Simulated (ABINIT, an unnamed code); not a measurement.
# GaCuSe2 (I-42d): one start, several treatments of the self-energy

Aim: compare treatments of exchange, screening and correlation for the gap of GaCuSe2 (I-42d).

Calculated with ABINIT 10.8.3; PBE and many-body steps on it, plane waves.

**Experimental background.**

- Gap 1.72 eV: thermal gap from intrinsic conductivity perpendicular to c, 380-530 K; temperature-dependent electrical conductivity; bulk crystal (n-type Bridgman-grown single crystal) (“Growth and anisotropy of transport properties of CuGaSe2 single crystals”, 2018, pmc:6251020).

- Gap 1.7 eV: thermal gap from Hall coefficient in intrinsic region, perpendicular to c; temperature-dependent Hall effect; bulk crystal (n-type Bridgman-grown single crystal) (“Growth and anisotropy of transport properties of CuGaSe2 single crystals”, 2018, pmc:6251020).

In doubt: a PseudoDojo file used here is known to give poor structures and forces, which bears on pressures, cells, forces and phonons.

## Step 1: The structure

Symmetry: I-42d, No. 122, tetragonal system. Conventional cell: a = 5.619 Å, b = 5.619 Å, c = 11.026 Å, α = 90.00°, β = 90.00°, γ = 90.00°. Nearest to Ga lie 4 Se at 2.42 Å. Nearest to Cu lie 4 Se at 2.42 Å. Nearest to Se lie 2 Ga at 2.42 Å and 2 Cu at 2.42 Å. Farther neighbours and most contacts between anions are not listed.

The cell and positions come from the Crystallography Open Database and are kept as given unless a step says otherwise.

## Step 2: Empty states on the mesh, 2×2×2 mesh, 406 bands

This step: ABINIT 10.8.3; DFT, PBE, plane waves, norm-conserving pseudopotentials.

The sums over transitions need many empty states on a uniform mesh; this step solves for them.

Input file run.abi:

```
acell 3*1.0 Angstrom
rprim 
  -2.809550000000 2.809550000000 5.513000000000
  2.809550000000 -2.809550000000 5.513000000000
  2.809550000000 2.809550000000 -5.513000000000
ntypat 3
znucl 31 29 34
natom 8
typat 1 1 2 2 3 3 3 3
xred 
  0.500000000000 0.500000000000 0.000000000000
  0.250000000000 0.750000000000 0.500000000000
  0.000000000000 0.000000000000 0.000000000000
  0.750000000000 0.250000000000 0.500000000000
  0.375000000000 0.375620000000 0.500620000000
  0.624380000000 0.125000000000 0.999380000000
  0.875000000000 0.874380000000 0.499380000000
  0.125620000000 0.625000000000 0.000620000000
pp_dirpath "pseudos"
pseudos "Ga.upf, Cu.upf, Se.upf"
ecut 50
ngkpt 2 2 2
nshiftk 1
shiftk 0 0 0
kptopt 1
chksymbreak 0
iscf -2
irdden 1
istwfk *1
nband 406
nbdbuf 36
tolwfr 1e-09
nstep 60
prtvol 0
indata_prefix "in"
outdata_prefix "out"
tmpdata_prefix "tmp"
```

Run with:

```console
$ OMP_NUM_THREADS=4 mpirun -n 4 abinit run.abi > log
```

Numbers of over 12 decimals in the logs are rounded to 6 here.

What it wrote:

```text
.Version 10.8.3 of ABINIT. v10.8.2 released Aug 2026.

 Symmetries : space group I-4 2 d (#122); Bravais tI (body-center tetrag.)
[... echo of the input left out ...]
== DATASET  1 ==================================================================
-   mpi_nproc: 4, omp_nthreads: 4 (-1 if OMP is not activated)

--- !DatasetInfo
iteration_state: {dtset: 1, }
dimensions: {natom: 8, nkpt: 4, mband: 406, nsppol: 1, nspinor: 1, nspden: 1, mpw: 19844, }
cutoff_energies: {ecut:  50.0, pawecutdg:  -1.0, }
[...]
2.98130    2.99133    2.99275    2.99275    3.00081    3.00401    3.00929    3.03482
   3.03485    3.03696    3.03787    3.03838    3.04353    3.05466    3.05471    3.06309
   3.06329    3.08334    3.08526    3.08606    3.09453    3.10246
 prteigrs : prtvol=0 or 1, do not print more k-points.

== END DATASET(S) ==============================================================
================================================================================

 -outvars: echo values of variables after computation  --------
            nband         406
             nkpt           4
          spgroup         122
 [... the other variables as echoed above ...]

 Calculation completed.
```

It took 4.9 min on 4 MPI ranks of Arm Neoverse V1, shared host; peak memory 1.2 GiB; 50 min of CPU time.

Numbers from this step:

```
gap                                                           : 0.2242 eV
k of the valence top                                          : 0, 0, 0
k of the conduction bottom                                    : 0, 0, 0
least direct gap                                              : 0.2242 eV
k points computed                                             : 4
lowest point of the top converged band, above the valence top : 71.3575 eV
```

On this mesh the gap is 0.224 eV.

The density comes from a self-consistent run that is not shown.

## Step 3: Screening, 2×2×2 mesh, 203 bands, screening to 114.3 eV

The RPA dielectric matrix is built and inverted for each q.

This step: RPA screening on PBE, plane waves, norm-conserving pseudopotentials.

run.abi, as its differences from that of step 2:

```diff
@@ -26,10 +26,11 @@
 chksymbreak 0
-iscf -2
-irdden 1
 istwfk *1
-nband 406
-nbdbuf 36
-tolwfr 1e-09
-nstep 60
-prtvol 0
+occopt 1
+irdwfk 1
+optdriver 3
+nband 203
+ecuteps 4.2
+inclvkb 2
+awtr 1
+symchi 1
 indata_prefix "in"
@@ -37 +38,2 @@
 tmpdata_prefix "tmp"
+gwmem 10
```

Run with:

```console
$ OMP_NUM_THREADS=1 mpirun -n 16 abinit run.abi > log
```

What it wrote:

```text
.Version 10.8.3 of ABINIT. v10.8.2 released Aug 2026.

 Symmetries : space group I-4 2 d (#122); Bravais tI (body-center tetrag.)
[... echo of the input left out ...]
== DATASET  1 ==================================================================
-   mpi_nproc: 16, omp_nthreads: 1 (-1 if OMP is not activated)

--- !DatasetInfo
iteration_state: {dtset: 1, }
dimensions: {natom: 8, nkpt: 4, mband: 203, nsppol: 1, nspinor: 1, nspden: 1, mpw: 19844, }
cutoff_energies: {ecut:  50.0, pawecutdg:  -1.0, }
electrons: {nelect:   1.76000000E+02, charge:   0.00000000E+00, occopt:   1.00000000E+00, tsmear:   1.00000000E-02, }

 SCREENING: Calculation of the susceptibility and dielectric matrices

 Based on a program developped by R.W. Godby, V. Olevano, G. Onida, and L. Reining.
 Incorporated in ABINIT by V. Olevano, G.-M. Rignanese, and M. Torrent.
.Using double precision arithmetic ; gwpc =  8

[... cell and pseudopotentials left out ...]
--------------------------------------------------------------------------------

 ==== K-mesh for the wavefunctions ====
 Number of points in the irreducible wedge :     4
[... list of points left out ...]
 Together with  8 symmetry operations and time-reversal symmetry
 yields     8 points in the full Brillouin Zone.

 ==== Q-mesh for the screening function ====
 Number of points in the irreducible wedge :     4
[... list of points left out ...]
 Together with  8 symmetry operations and time-reversal symmetry
 yields     8 points in the full Brillouin Zone.

 setmesh: FFT mesh size selected  =   120x  120x  120
          total number of points  =      1728000

 vcoul_init : cutoff-mode = AUXILIARY_FUNCTION
 q-points for optical limit:   1
     1)      0.000010    0.000020    0.000030

- screening: taking advantage of time-reversal symmetry
- Maximum band index for partially occupied states nbvw = 88
- Remaining bands to be divided among processors   nbcw = 115
- Number of bands treated by each node ~7

 Number of electrons calculated from density =  176.0000; Expected =  176.0000
 average of density, n =  0.149829
 r_s =    1.1680
 omega_plasma =   37.3382 [eV]

 calculating chi0 at frequencies [eV] :
  1    0.000000E+00    0.000000E+00
  2    0.000000E+00    3.733816E+01

--------------------------------------------------------------------------------
  q-point number  1        q = ( 0.000000, 0.000000, 0.000000) [r.l.u.]
--------------------------------------------------------------------------------
[... chi0 elements left out ...]
 For q-point:  0.000010 0.000020 0.000030
  dielectric constant = 338.8199
  dielectric constant without local fields = 373.7697

  Average fulfillment of the sum rule on Im[epsilon] for q-point    1 :     21.60  [%]
[... wings left out ...]
  q-point number  2        q = ( 0.500000, 0.000000, 0.000000) [r.l.u.]
--------------------------------------------------------------------------------
[... chi0 elements left out ...]
  Average fulfillment of the sum rule on Im[epsilon] for q-point    2 :     23.30  [%]

 [... 2 further q-points ...]
```

The job ended after 25 min (16 MPI ranks; peak memory 10 GiB).

Numbers from this step:

```
ε∞ with local fields, on this mesh, along the program's q direction : 338.8
the same without local fields                                       : 373.8
plasma frequency                                                    : 37.34 eV
plane waves in the screening matrix                                 : 461
```

Local fields lower ε∞ by 9 %. The value itself is an artefact of the mesh, where one narrow direct gap carries too much weight.

## Step 4: G0W0, Godby-Needs plasmon pole

The self-energy is evaluated for the states that the input lists, and the levels follow from it, in one-shot runs by the linearised quasiparticle equation.

This step: G0W0 on PBE, plane waves, norm-conserving pseudopotentials.

run.abi, as its differences from that of step 3:

```diff
@@ -29,8 +29,15 @@
 irdwfk 1
-optdriver 3
+optdriver 4
 nband 203
+gwcalctyp 0
+ecutsigx 50
+symsigma 1
+nkptgw 1
+kptgw 
+  0.0000000000 0.0000000000 0.0000000000
+bdgw 
+  86 90
 ecuteps 4.2
-inclvkb 2
-awtr 1
-symchi 1
+irdscr 1
+ppmodel 1
 indata_prefix "in"
@@ -38,2 +45,2 @@
 tmpdata_prefix "tmp"
-gwmem 10
+gwmem 00
```

What it wrote:

```text
.Version 10.8.3 of ABINIT. v10.8.2 released Aug 2026.

 Symmetries : space group I-4 2 d (#122); Bravais tI (body-center tetrag.)
[... echo of the input left out ...]
== DATASET  1 ==================================================================
-   mpi_nproc: 16, omp_nthreads: 1 (-1 if OMP is not activated)

--- !DatasetInfo
iteration_state: {dtset: 1, }
dimensions: {natom: 8, nkpt: 4, mband: 203, nsppol: 1, nspinor: 1, nspden: 1, mpw: 19844, }
cutoff_energies: {ecut:  50.0, pawecutdg:  -1.0, }
electrons: {nelect:   1.76000000E+02, charge:   0.00000000E+00, occopt:   1.00000000E+00, tsmear:   1.00000000E-02, }

 SIGMA: Calculation of the GW corrections

 Based on a program developped by R.W. Godby, V. Olevano, G. Onida, and L. Reining.
 Incorporated in ABINIT by V. Olevano, G.-M. Rignanese, and M. Torrent.
.Using double precision arithmetic ; gwpc =  8

[... cell and pseudopotentials left out ...]
--------------------------------------------------------------------------------

 ==== K-mesh for the wavefunctions ====
 Number of points in the irreducible wedge :     4
[... list of points left out ...]
 Together with  8 symmetry operations and time-reversal symmetry
 yields     8 points in the full Brillouin Zone.

 ==== Q-mesh for screening function ====
 Number of points in the irreducible wedge :     4
[... list of points left out ...]
 Together with  8 symmetry operations and time-reversal symmetry
 yields     8 points in the full Brillouin Zone.

 vcoul_init : cutoff-mode = AUXILIARY_FUNCTION
 q-points for optical limit:   1
     1)      0.000010    0.000020    0.000030
 setmesh: FFT mesh size selected  =   180x  180x  180
          total number of points  =      5832000

 Number of electrons calculated from density =  176.0000; Expected =  176.0000
 average of density, n =  0.149829
 r_s =    1.1680
 omega_plasma =   37.3382 [eV]

 === KS Band Gaps ===
  >>>> For spin  1
   Minimum direct gap =   0.2244 [eV], located at k-point      :   0.0000  0.0000  0.0000
   Fundamental gap    =   0.2244 [eV], Top of valence bands at :   0.0000  0.0000  0.0000
                                       Bottom of conduction at :   0.0000  0.0000  0.0000
 SIGMA fundamental parameters:
 PLASMON POLE MODEL  1
 number of plane-waves for SigmaX                19805
 number of plane-waves for SigmaC and W            461
 number of plane-waves for wavefunctions         19805
 number of bands                                   203
 number of independent spin polarizations            1
 number of spinorial components                      1
 number of k-points in IBZ                           4
 number of q-points in IBZ                           4
 number of symmetry operations                       8
 number of k-points in BZ                            8
 number of q-points in BZ                            8
 number of frequencies for dSigma/dE                 9
 frequency step for dSigma/dE [eV]                0.25
 number of omega for Sigma on real axis              0
 max omega for Sigma on real axis  [eV]           0.00
 zcut for avoiding poles [eV]                     0.10

 EPSILON^-1 parameters (SCR file):
 dimension of the eps^-1 matrix on file            461
 dimension of the eps^-1 matrix used               461
 number of plane-waves for wavefunctions         19805
 number of bands                                   203
 number of q-points in IBZ                           4
 number of frequencies                               2
 number of real frequencies                          1
 number of imag frequencies                          1

 matrix elements of self-energy operator (all in [eV])

 Perturbative Calculation

--- !SelfEnergy_ee
iteration_state: {dtset: 1, }
kpoint     : [   0.000,    0.000,    0.000, ]
spin       : 1
KS_gap     :    0.224
QP_gap     :    0.597
Delta_QP_KS:    0.373
data: !SigmaeeData |
     Band     E0 <VxcDFT>   SigX SigC(E0)      Z dSigC/dE  Sig(E)    E-E0       E
       86   5.675 -23.582 -27.497   4.501   0.758  -0.319 -23.137   0.445   6.120
       87   5.675 -23.582 -27.497   4.501   0.758  -0.319 -23.137   0.445   6.120
       88   5.803 -23.857 -27.887   4.621   0.757  -0.321 -23.409   0.447   6.250
       89   6.027 -13.773  -9.748  -3.016   0.813  -0.230 -12.953   0.820   6.848
       90   7.704 -11.977  -8.460  -2.944   0.815  -0.227 -11.511   0.466   8.171

== END DATASET(S) ==============================================================
================================================================================

 -outvars: echo values of variables after computation  --------
           etotal      0.0000000000E+00
            nband         203
             nkpt           4
          spgroup         122
 [... the other variables as echoed above ...]

 Calculation completed.
```

Wall time 61 s (16 MPI ranks); peak memory 20 GiB.

Numbers from this step:

| Quantity | Value |
| --- | --- |
| G0W0 gap on the points computed | 0.5980 eV |
| starting gap on the mesh | 0.2242 eV |
| k of the valence top | 0, 0, 0 |
| k of the conduction bottom | 0, 0, 0 |
| Z at the valence top | 0.757 |
| Z at the conduction bottom | 0.813 |
| least direct G0W0 gap on the computed points | 0.5980 eV |

The gap on the mesh goes from 0.22 eV to 0.60 eV, a correction of +0.37 eV.

## Step 5: G0W0, von der Linden-Horsch plasmon pole

run.abi, as its differences from that of step 4:

```diff
@@ -41,3 +41,3 @@
 irdscr 1
-ppmodel 1
+ppmodel 3
 indata_prefix "in"
```

What it wrote:

```text
.Version 10.8.3 of ABINIT. v10.8.2 released Aug 2026.

 Symmetries : space group I-4 2 d (#122); Bravais tI (body-center tetrag.)
[... echo of the input left out ...]
== DATASET  1 ==================================================================
-   mpi_nproc: 16, omp_nthreads: 1 (-1 if OMP is not activated)

--- !DatasetInfo
iteration_state: {dtset: 1, }
dimensions: {natom: 8, nkpt: 4, mband: 203, nsppol: 1, nspinor: 1, nspden: 1, mpw: 19844, }
cutoff_energies: {ecut:  50.0, pawecutdg:  -1.0, }
electrons: {nelect:   1.76000000E+02, charge:   0.00000000E+00, occopt:   1.00000000E+00, tsmear:   1.00000000E-02, }

 SIGMA: Calculation of the GW corrections

 Based on a program developped by R.W. Godby, V. Olevano, G. Onida, and L. Reining.
 Incorporated in ABINIT by V. Olevano, G.-M. Rignanese, and M. Torrent.
.Using double precision arithmetic ; gwpc =  8

[... cell and pseudopotentials left out ...]
--------------------------------------------------------------------------------

 ==== K-mesh for the wavefunctions ====
 Number of points in the irreducible wedge :     4
[... list of points left out ...]
 Together with  8 symmetry operations and time-reversal symmetry
 yields     8 points in the full Brillouin Zone.

 ==== Q-mesh for screening function ====
 Number of points in the irreducible wedge :     4
[... list of points left out ...]
 Together with  8 symmetry operations and time-reversal symmetry
 yields     8 points in the full Brillouin Zone.

 vcoul_init : cutoff-mode = AUXILIARY_FUNCTION
 q-points for optical limit:   1
     1)      0.000010    0.000020    0.000030
 setmesh: FFT mesh size selected  =   180x  180x  180
          total number of points  =      5832000

 Number of electrons calculated from density =  176.0000; Expected =  176.0000
[...]
number of q-points in IBZ                           4
 number of symmetry operations                       8
 number of k-points in BZ                            8
 number of q-points in BZ                            8
 number of frequencies for dSigma/dE                 9
 frequency step for dSigma/dE [eV]                0.25
 number of omega for Sigma on real axis              0
 max omega for Sigma on real axis  [eV]           0.00
 zcut for avoiding poles [eV]                     0.10

 EPSILON^-1 parameters (SCR file):
 dimension of the eps^-1 matrix on file            461
 dimension of the eps^-1 matrix used               461
 number of plane-waves for wavefunctions         19805
 number of bands                                   203
 number of q-points in IBZ                           4
 number of frequencies                               2
 number of real frequencies                          1
 number of imag frequencies                          1

 matrix elements of self-energy operator (all in [eV])

 Perturbative Calculation

--- !SelfEnergy_ee
iteration_state: {dtset: 1, }
kpoint     : [   0.000,    0.000,    0.000, ]
spin       : 1
KS_gap     :    0.224
QP_gap     :    0.324
Delta_QP_KS:    0.100
data: !SigmaeeData |
     Band     E0 <VxcDFT>   SigX SigC(E0)      Z dSigC/dE  Sig(E)    E-E0       E
       86   5.675 -23.582 -27.497   4.401   0.874  -0.145 -23.158   0.424   6.100
       87   5.675 -23.582 -27.497   4.401   0.874  -0.145 -23.158   0.424   6.100
       88   5.803 -23.857 -27.887   4.538   0.873  -0.146 -23.413   0.443   6.246
       89   6.027 -13.773  -9.748  -3.422   0.900  -0.111 -13.230   0.543   6.571
       90   7.704 -11.977  -8.460  -3.319   0.904  -0.106 -11.798   0.179   7.884

== END DATASET(S) ==============================================================
================================================================================

 -outvars: echo values of variables after computation  --------
           etotal      0.0000000000E+00
            nband         203
             nkpt           4
          spgroup         122
 [... the other variables as echoed above ...]

 Calculation completed.
```

The job ended after 63 s (16 MPI ranks; peak memory 19 GiB).

Numbers from this step:

```yaml
g0w0_gap_on_the_points_computed: 0.3250 eV
starting_gap_on_the_mesh: 0.2242 eV
k_of_the_valence_top: 0, 0, 0
k_of_the_conduction_bottom: 0, 0, 0
z_at_the_valence_top: 0.873
z_at_the_conduction_bottom: 0.9
least_direct_g0w0_gap_on_the_computed_points: 0.3250 eV
```

Against G0W0 in ABINIT (2×2×2 mesh, 203 bands, screening to 114.3 eV, Godby-Needs plasmon pole), the gap moves by −0.273 eV.

(Part 1 of 2 ends here.)

[Paths, hosts, dates, memory and timing lines, banners, echoed tables and standing remarks are left out of the program output.]

[Logs are printed without paths, hosts, clocks, repeated set-up lines and the standing remarks that a program may print on its own settings, such as how far it seeks lower states.]

[Runs of the session that timed out or met a known fault of the program may be left out.]

[Hosts, paths, dates, database ids (printed as entryN), source tags and the programs' standing remarks are cut or masked in the printed files.]

[G0W0 gaps are taken among the corrected bands and points alone; a level outside them can change the order at an edge.]

[Where the unnamed code stands beside ABINIT at settings called matched, ABINIT's density can come from a denser mesh and the files from another edition; pairs whose starting gaps differed by over 0.03 eV were left out, so agreement reads better than it is.]
